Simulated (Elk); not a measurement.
# SrFeO3: moments or none, part 2 of 2

Aim: find out whether SrFeO3 carries moments when they start parallel, and what they gain.

Elk 11.2.3 (patched build); PBE with U = 5.40 eV, J = 0.90 eV on Fe d; all-electron APW+lo, Dirac cores, scalar-relativistic bands.

So far. Step 2 (Start 1: ferro +): After 24 cycles the largest moment stands at 3.70 μB.

## 3. Run 2 (no spin polarisation)

This run holds no moments, which gives a state to set the others against.

The input, elk.in:

```
tasks
  0

xctype
  20

epsengy
  1e-05

maxscl
  100

rgkmax
  7.0

nempty
  12

swidth
  0.003

lmaxi
  3

sppath
  './'

avec
  7.23540945153 0.00000000000 0.00000000000
  0.00000000000 7.23540945153 0.00000000000
  0.00000000000 0.00000000000 7.23540945153

atoms
  3
  'Sr.in'
  1
  0.0000000000 0.0000000000 0.0000000000   0.000000 0.000000 0.000000
  'Fe.in'
  1
  0.5000000000 0.5000000000 0.5000000000   0.000000 0.000000 0.000000
  'O.in'
  3
  0.0000000000 0.5000000000 0.5000000000   0.000000 0.000000 0.000000
  0.5000000000 0.0000000000 0.5000000000   0.000000 0.000000 0.000000
  0.5000000000 0.5000000000 0.0000000000   0.000000 0.000000 0.000000

ngridk
  6 6 6

dft+u
  1 1
  2 2 0.198446 0.033074
```

The run is started by

```bash
OMP_NUM_THREADS=2 elk
```

Numbers of over 12 decimals in the logs are rounded to 6 here.

The log of the run:

```text
Warning(gndstate): forces or DFT+U at lmaxo under 8 : 6
  [figures from our tests cut]: type lmaxo 8 and lmaxapw 10

--- INFO.OUT ---
┌─────────────────────────┐
│ Elk code version 11.2.3 │
└─────────────────────────┘

All units are atomic (Hartree, Bohr, etc.)

┌─────────────────────────────────────────────────┐
│ Ground-state run starting from atomic densities │
└─────────────────────────────────────────────────┘

Lattice vectors :
   7.235409452       0.000000000       0.000000000
   0.000000000       7.235409452       0.000000000
   0.000000000       0.000000000       7.235409452

Species : 1 (Sr)
 parameters loaded from : Sr.in
 name : strontium
 nuclear charge    :   -38.00000000
 electronic charge :    38.00000000
 atomic mass :    159721.4892
 muffin-tin radius :    2.600000000
 number of radial points in muffin-tin :   1193
 inner part over the whole radius :   0.9909106339E-02
 number on inner part of muffin-tin    :    847
 approximate nuclear radius :   0.8067967193E-04
 number of mesh points to nuclear radius :    415
 atomic positions (lattice), magnetic fields (Cartesian) :
  1 :   0.00000000  0.00000000  0.00000000    0.00000000  0.00000000  0.00000000

Species : 2 (Fe)
 parameters loaded from : Fe.in
 name : iron
 nuclear charge    :   -26.00000000
 electronic charge :    26.00000000
 atomic mass :    101799.2075
 muffin-tin radius :    2.038688415
 number of radial points in muffin-tin :    993
 inner part over the whole radius :   0.9910363824E-02
 number on inner part of muffin-tin    :    697
 approximate nuclear radius :   0.7160107270E-04
 number of mesh points to nuclear radius :    335
 atomic positions (lattice), magnetic fields (Cartesian) :
  1 :   0.50000000  0.50000000  0.50000000    0.00000000  0.00000000  0.00000000

Species : 3 (O)
 parameters loaded from : O.in
 name : oxygen
 nuclear charge    :   -8.000000000
 electronic charge :    8.000000000
 atomic mass :    29165.12205
 muffin-tin radius :    1.529016311
 number of radial points in muffin-tin :    593
 inner part over the whole radius :   0.9975473927E-02
 number on inner part of muffin-tin    :    406
 approximate nuclear radius :   0.5115538663E-04
 number of mesh points to nuclear radius :    175
 atomic positions (lattice), magnetic fields (Cartesian) :
  1 :   0.00000000  0.50000000  0.50000000    0.00000000  0.00000000  0.00000000
  2 :   0.50000000  0.00000000  0.50000000    0.00000000  0.00000000  0.00000000
  3 :   0.50000000  0.50000000  0.00000000    0.00000000  0.00000000  0.00000000

Total number of atoms per unit cell :    5
Total muffin-tin volume :    154.0357206
 ratio of muffin-tin to unit cell volume :   0.4066606083

Spin treatment :
 spin-unpolarised

Number of Bravais lattice symmetries :   48
Number of crystal symmetries         :   48
Crystal has inversion symmetry
Real symmetric eigensolver will be used

k-point grid :      6     6     6
k-point offset :    0.000000000       0.000000000       0.000000000
k-point set is reduced with full crystal symmetry group
Total number of k-points :       20

Muffin-tin radius times maximum |G+k| :    7.000000000
 using average radius
Maximum |G+k| for APW functions       :    3.793734710
Maximum (1/2)|G+k|²                   :    7.196211524
Maximum |G| for potential and density :    12.00000000
Constant for pseudocharge density :    8
 order of it for each species :   15  15  15
 order of it for pair densities of each species (exact exchange by exxq0 0: 15) :   15  12   5
Radial integration step length :    1

G-vector grid sizes :     28    28    28
Number of G-vectors :    11067

Maximum angular momentum used for
 APW functions            :    8
 outer part of muffin-tin :    6
 inner part of muffin-tin :    3

Number of empty states         :     60
Total number of valence states :     83
Total number of core states    :     44

Third-order local-orbitals added for an l without core states : T
Total number of local-orbitals :     55

Exchange-correlation functional :     20     0     0
 Perdew-Burke-Ernzerhof, Phys. Rev. Lett. 77, 3865 (1996)
 gradient requirement :    1
 generalised gradient approximation (GGA)

DFT+U calculation
 fully localised limit (FLL)
 see Phys. Rev. B 52, R5467 (1995)
 species : 2 (Fe), l = 2, U =   0.19844600, J =   0.03307400

Smearing type :    3
 Fermi-Dirac
Smearing width :   0.3000000000E-02
Effective electronic temperature (K) :    947.3250744

Mixing type :    3
 Broyden mixing, J. Phys. A: Math. Gen. 17, L317 (1984)

Kohn-Sham potential initialised from atomic data

┌──────────────────────────────┐
│ Self-consistent loop started │
└──────────────────────────────┘

┌─────────────────┐
│ Loop number : 1 │
└─────────────────┘

Energies :
 Fermi                       :     0.164710
 sum of occupied eigenvalues :     -2727.7330669417
 electron kinetic            :      4784.7399598566
 core electron kinetic       :      4553.7211196298
 Coulomb                     :     -9277.2057310830
 Coulomb potential           :     -7275.2499836090
 nuclear-nuclear             :     -659.97597515106
 electron-nuclear            :     -9974.8755998708
 Hartree                     :      1357.6458439389
 Madelung                    :     -5639.5807392785
 xc potential                :     -237.22304318923
 exchange                    :     -182.65513505053
 correlation                 :     -3.917988
 DFT+U                       :     0.200770
 electron entropic           :    -0.50940044185474E-02
 total energy                :     -4678.8432177271

Density of states at Fermi energy :    175.6255673
 (states/Hartree/unit cell)

Estimated indirect band gap :   0.2156418787E-02
 from k-point 10 to k-point 7
Estimated direct band gap   :   0.2262930888E-02
 at k-point 7

Charges :
 core                        :    44.00000000
 valence                     :    44.00000000
 interstitial                :    6.989434043
 muffin-tins (core leakage)
  species : 1 (Sr)
   atom 1                    :    35.92322009     (  0.2927481793E-04)
  species : 2 (Fe)
   atom 1                    :    22.91991261     ( -0.2164178845E-06)
  species : 3 (O)
   atom 1                    :    7.389144419     ( -0.9383394506E-08)
   atom 2                    :    7.389144419     ( -0.9383394506E-08)
   atom 3                    :    7.389144419     ( -0.9383394506E-08)
 total in muffin-tins        :    81.01056596
 total calculated charge     :    87.99948996
 total charge                :    88.00000000
 error                       :   0.5100400568E-03

[... earlier loops left out ...]

┌──────────────────┐
│ Loop number : 31 │
└──────────────────┘

Energies :
 Fermi                       :     0.240279
 sum of occupied eigenvalues :     -2717.2105179079
 electron kinetic            :      4790.5221530467
 core electron kinetic       :      4553.0103975944
 Coulomb                     :     -9282.3733576444
 Coulomb potential           :     -7265.0657748396
 nuclear-nuclear             :     -659.97597515106
 electron-nuclear            :     -9995.2296109981
 Hartree                     :      1372.8322285048
 Madelung                    :     -5649.8404702246
 xc potential                :     -242.66689611505
 exchange                    :     -182.85189307628
 correlation                 :     -3.939836
 DFT+U                       :     0.304259
 electron entropic           :    -0.67110954697812E-02
 total energy                :     -4678.3453854338

Density of states at Fermi energy :    240.5109706
 (states/Hartree/unit cell)

Estimated indirect band gap :   0.9501448218E-03
 from k-point 15 to k-point 17
Estimated direct band gap   :   0.3911531185E-02
 at k-point 9

Charges :
 core                        :    44.00000000
 valence                     :    44.00000000
 interstitial                :    7.128158437
 muffin-tins (core leakage)
  species : 1 (Sr)
   atom 1                    :    36.02207810     (  0.2834680843E-04)
  species : 2 (Fe)
   atom 1                    :    24.12233251     ( -0.2164201600E-06)
  species : 3 (O)
   atom 1                    :    6.909143650     ( -0.3201920062E-08)
   atom 2                    :    6.909143650     ( -0.3201920062E-08)
   atom 3                    :    6.909143650     ( -0.3201920062E-08)
 total in muffin-tins        :    80.87184156
 total calculated charge     :    87.99967594
 total charge                :    88.00000000
 error                       :   0.3240626596E-03

┌──────────────────────────────┐
│ Self-consistent loop stopped │
└──────────────────────────────┘

Warning : forces or DFT+U at lmaxo under 8 : 6

Wrote STATE.OUT
```

Wall time 2.3 min (2 threads of Arm Neoverse V1, shared host); peak memory 0.21 GiB.

Read from the output:

- density of states at the Fermi level: 8.839 states/eV/cell
- final state: non-magnetic (no spin polarisation)

It lies 2621 meV a seeded atom over the first start.

## 4. The states side by side

These are free energies at a smearing of 0.0816 eV, so its entropy term is in the differences. They are divided by the number of seeded atoms, so that cells of unlike size compare.

Orders:

```
               start    final state  typed order kept  energy over the lowest (meV a seeded atom)  largest sphere moment (μB)  net moment (μB a primitive cell)  DOS at the Fermi level (states/eV a primitive cell)  mesh matched  CPU time (s)
             ferro +  ferromagnetic               yes                                           0                       3.696                              4.07                                               0.5632           yes         654.1
no spin polarisation   non-magnetic                 -                                        2621                           0                                 0                                                8.839           yes           271
```

## 5. The lowest state with spin–orbit coupling

Orbital moments arise only with spin–orbit coupling, and measured moments hold them.

The run goes on from the saved lowest state, with the moments along the z axis of the cell.

elk.in, as its differences from that of step 3:

```diff
@@ -1,3 +1,4 @@
 tasks
-  0
+  1
+  15
 
@@ -5,2 +6,5 @@
   20
+
+reducebf
+  0.6
 
@@ -24,2 +28,11 @@
 
+spinpol
+  .true.
+
+spinorb
+  .true.
+
+cmagz
+  .true.
+
 sppath
@@ -39,3 +52,3 @@
   1
-  0.5000000000 0.5000000000 0.5000000000   0.000000 0.000000 0.000000
+  0.5000000000 0.5000000000 0.5000000000   0.000000 0.000000 -0.000600
   'O.in'
```

The run is started by

```bash
OMP_NUM_THREADS=2 elk
```

The log of the run:

```text
Warning(gndstate): forces or DFT+U at lmaxo under 8 : 6
  [figures from our tests cut]: type lmaxo 8 and lmaxapw 10
Warning(chksvso): spin-orbit splittings by the second variation are low [figures from our tests cut]: local-orbitals by j (lorbdm 7 and 8, zora) mend levels alone

--- INFO.OUT ---
┌─────────────────────────┐
│ Elk code version 11.2.3 │
└─────────────────────────┘

All units are atomic (Hartree, Bohr, etc.)

┌──────────────────────────────────────────┐
│ Ground-state run resuming from STATE.OUT │
└──────────────────────────────────────────┘

Lattice vectors :
   7.235409452       0.000000000       0.000000000
   0.000000000       7.235409452       0.000000000
   0.000000000       0.000000000       7.235409452

Species : 1 (Sr)
 parameters loaded from : Sr.in
 name : strontium
 nuclear charge    :   -38.00000000
 electronic charge :    38.00000000
 atomic mass :    159721.4892
 muffin-tin radius :    2.600000000
 number of radial points in muffin-tin :   1193
 inner part over the whole radius :   0.9909106339E-02
 number on inner part of muffin-tin    :    847
 approximate nuclear radius :   0.8067967193E-04
 number of mesh points to nuclear radius :    415
 atomic positions (lattice), magnetic fields (Cartesian) :
  1 :   0.00000000  0.00000000  0.00000000    0.00000000  0.00000000  0.00000000

Species : 2 (Fe)
 parameters loaded from : Fe.in
 name : iron
 nuclear charge    :   -26.00000000
 electronic charge :    26.00000000
 atomic mass :    101799.2075
 muffin-tin radius :    2.038688415
 number of radial points in muffin-tin :    993
 inner part over the whole radius :   0.9910363824E-02
 number on inner part of muffin-tin    :    697
 approximate nuclear radius :   0.7160107270E-04
 number of mesh points to nuclear radius :    335
 atomic positions (lattice), magnetic fields (Cartesian) :
  1 :   0.50000000  0.50000000  0.50000000    0.00000000  0.00000000  0.00000000

Species : 3 (O)
 parameters loaded from : O.in
 name : oxygen
 nuclear charge    :   -8.000000000
 electronic charge :    8.000000000
 atomic mass :    29165.12205
 muffin-tin radius :    1.529016311
 number of radial points in muffin-tin :    593
 inner part over the whole radius :   0.9975473927E-02
 number on inner part of muffin-tin    :    406
 approximate nuclear radius :   0.5115538663E-04
 number of mesh points to nuclear radius :    175
 atomic positions (lattice), magnetic fields (Cartesian) :
  1 :   0.00000000  0.50000000  0.50000000    0.00000000  0.00000000  0.00000000
  2 :   0.50000000  0.00000000  0.50000000    0.00000000  0.00000000  0.00000000
  3 :   0.50000000  0.50000000  0.00000000    0.00000000  0.00000000  0.00000000

Total number of atoms per unit cell :    5
Total muffin-tin volume :    154.0357206
 ratio of muffin-tin to unit cell volume :   0.4066606083

Spin treatment :
 spin-polarised
 spin-orbit coupling
 global magnetic field (Cartesian) :    0.000000000       0.000000000       0.000000000
 collinear magnetisation in z-direction

Number of Bravais lattice symmetries :   48
Number of crystal symmetries         :    8
Crystal has inversion symmetry
Real symmetric eigensolver will be used

k-point grid :      6     6     6
k-point offset :    0.000000000       0.000000000       0.000000000
k-point set is reduced with full crystal symmetry group
Total number of k-points :       44

Muffin-tin radius times maximum |G+k| :    7.000000000
 using average radius
Maximum |G+k| for APW functions       :    3.793734710
Maximum (1/2)|G+k|²                   :    7.196211524
Maximum |G| for potential and density :    12.00000000
Constant for pseudocharge density :    8
 order of it for each species :   15  15  15
 order of it for pair densities of each species (exact exchange by exxq0 0: 15) :   15  12   5
Radial integration step length :    1

G-vector grid sizes :     28    28    28
Number of G-vectors :    11067

Maximum angular momentum used for
 APW functions            :    8
 outer part of muffin-tin :    6
 inner part of muffin-tin :    3

Number of empty states         :     60
Total number of valence states :    166
Total number of core states    :     44

Third-order local-orbitals added for an l without core states : T
Total number of local-orbitals :     55

Exchange-correlation functional :     20     0     0
 Perdew-Burke-Ernzerhof, Phys. Rev. Lett. 77, 3865 (1996)
 gradient requirement :    1
 generalised gradient approximation (GGA)

DFT+U calculation
 fully localised limit (FLL)
 see Phys. Rev. B 52, R5467 (1995)
 species : 2 (Fe), l = 2, U =   0.19844600, J =   0.03307400

Smearing type :    3
 Fermi-Dirac
Smearing width :   0.3000000000E-02
Effective electronic temperature (K) :    947.3250744

Mixing type :    3
 Broyden mixing, J. Phys. A: Math. Gen. 17, L317 (1984)

Potential read in from STATE.OUT

┌──────────────────────────────┐
│ Self-consistent loop started │
└──────────────────────────────┘

[... earlier loops left out ...]

┌──────────────────┐
│ Loop number : 20 │
└──────────────────┘

Energies :
 Fermi                       :     0.251983
 sum of occupied eigenvalues :     -2717.9677321567
 electron kinetic            :      4790.8494529792
 core electron kinetic       :      4552.9574821776
 Coulomb                     :     -9282.7104396776
 Coulomb potential           :     -7265.9546610264
 nuclear-nuclear             :     -659.97597515106
 electron-nuclear            :     -9994.9832890426
 Hartree                     :      1372.2488245161
 Madelung                    :     -5649.7331091643
 xc potential                :     -242.56046410477
 xc effective B-field        :    -0.302060
 external B-field            :      0.000000
 exchange                    :     -183.00796416064
 correlation                 :     -3.927754
 DFT+U                       :     0.353817
 electron entropic           :    -0.55252530322010E-03
 total energy                :     -4678.4434405634
 (external B-field energy excluded from total)

Density of states at Fermi energy :    15.35080587
 (states/Hartree/unit cell)

Estimated indirect band gap :   0.8713814185E-02
 from k-point 44 to k-point 8
Estimated direct band gap   :   0.2952186057E-01
 at k-point 19

Charges :
 core                        :    44.00000000
 valence                     :    44.00000000
 interstitial                :    7.194374836
 muffin-tins (core leakage)
  species : 1 (Sr)
   atom 1                    :    36.03285446     (  0.2842151673E-04)
  species : 2 (Fe)
   atom 1                    :    23.95535832     ( -0.2164206592E-06)
  species : 3 (O)
   atom 1                    :    6.939155095     ( -0.2377957387E-08)
   atom 2                    :    6.939155095     ( -0.2377957387E-08)
   atom 3                    :    6.939102189     ( -0.2374149322E-08)
 total in muffin-tins        :    80.80562516
 total calculated charge     :    87.99961703
 total charge                :    88.00000000
 error                       :   0.3829650213E-03

Moments :
 interstitial                :   0.1446688653
 muffin-tins
  species : 1 (Sr)
   atom 1                    :   0.7837645633E-02
  species : 2 (Fe)
   atom 1                    :    3.692866363
  species : 3 (O)
   atom 1                    :   0.7403048393E-01
   atom 2                    :   0.7403048393E-01
   atom 3                    :   0.7337737004E-01
 total in muffin-tins        :    3.922142347
 total moment                :    4.066811212

┌──────────────────────────────┐
│ Self-consistent loop stopped │
└──────────────────────────────┘

Warning : forces or DFT+U at lmaxo under 8 : 6

Wrote STATE.OUT
```

The job ended after 13 min (2 threads; peak memory 0.27 GiB).

Spin moment in the muffin-tin sphere by atom:

```
atom  spin moment in the muffin-tin sphere (μB)
 Sr1                                       0.01
 Fe2                                       3.69
  O3                                       0.07
  O4                                       0.07
  O5                                       0.07
```

This step gave:

```
density of states at the Fermi level : 0.5641 states/eV/cell
moment between the spheres           : 0.1447 μB
magnetization                        : 4.067 μB
final state                          : ferromagnetic
```

Orbital moment <L> in the sphere by atom:

```
atom  x (μB)  y (μB)   z (μB)    size
 Sr1  0.0000  0.0000   0.0001  0.0001
 Fe2  0.0000  0.0000   0.0105  0.0105
  O3  0.0000  0.0000   0.0026  0.0026
  O4  0.0000  0.0000   0.0026  0.0026
  O5  0.0000  0.0000  -0.0006  0.0006
```

## 6. Summary of results

```yaml
lower_run: with moments
largest_site_moment: 3.70 μB
run_without_spin_seeds_over_the_lowest: 2621 meV a seeded atom
with_spin_orbit_coupling_largest_spin_moment_and_its_orbital_moment: 3.69 and 0.0105 μB
```

What this shows: The crystal holds moments, up to 3.70 μB, and gains 2621 meV a seeded atom by them. Under a U a spinless open shell is left with part-filled orbitals, which the U penalises, so its energy is no clean measure of what the moments gain. The orbital moment is almost quenched. No antiferromagnetic order was tried, so the session says nothing on how the moments order. Computed site moments are spin alone, inside the muffin-tin sphere; measured ones also hold the orbital part and what lies outside the sphere, and fluctuations can lower them. With a GGA and lmaxo under 10 this build's totals carry angular errors that reach some ten meV an atom in oxides, so smaller differences are in doubt. Under a U a part-filled d shell can order its orbitals; no such lower state was searched for, and the cell's symmetry can forbid it.

Calculation against experiment:

```
        quantity  measured  PBE with U = 5.40 eV, J = 0.90 eV on Fe d
moment (Fe) (μB)      2.96                             3.70 (+24.9 %)
```

Measured values from arxiv:1207.0921 (2012).

How well it matches: The moment is off by +24.9 %. No cell relaxation is part of this session.

[Logs and program files are shortened in this print: banners, set-up blocks, solver, clock and traceback lines can be left out without a mark of their own.]

[Logs are printed without paths, hosts, clocks, repeated set-up lines and the standing remarks that a program may print on its own settings, such as how far it seeks lower states.]

[Hosts, paths, dates, database ids (printed as entryN), source tags and the programs' standing remarks are cut or masked in the printed files.]

[Where a cell is said to come from a database of computed structures, the database is the Materials Project.]
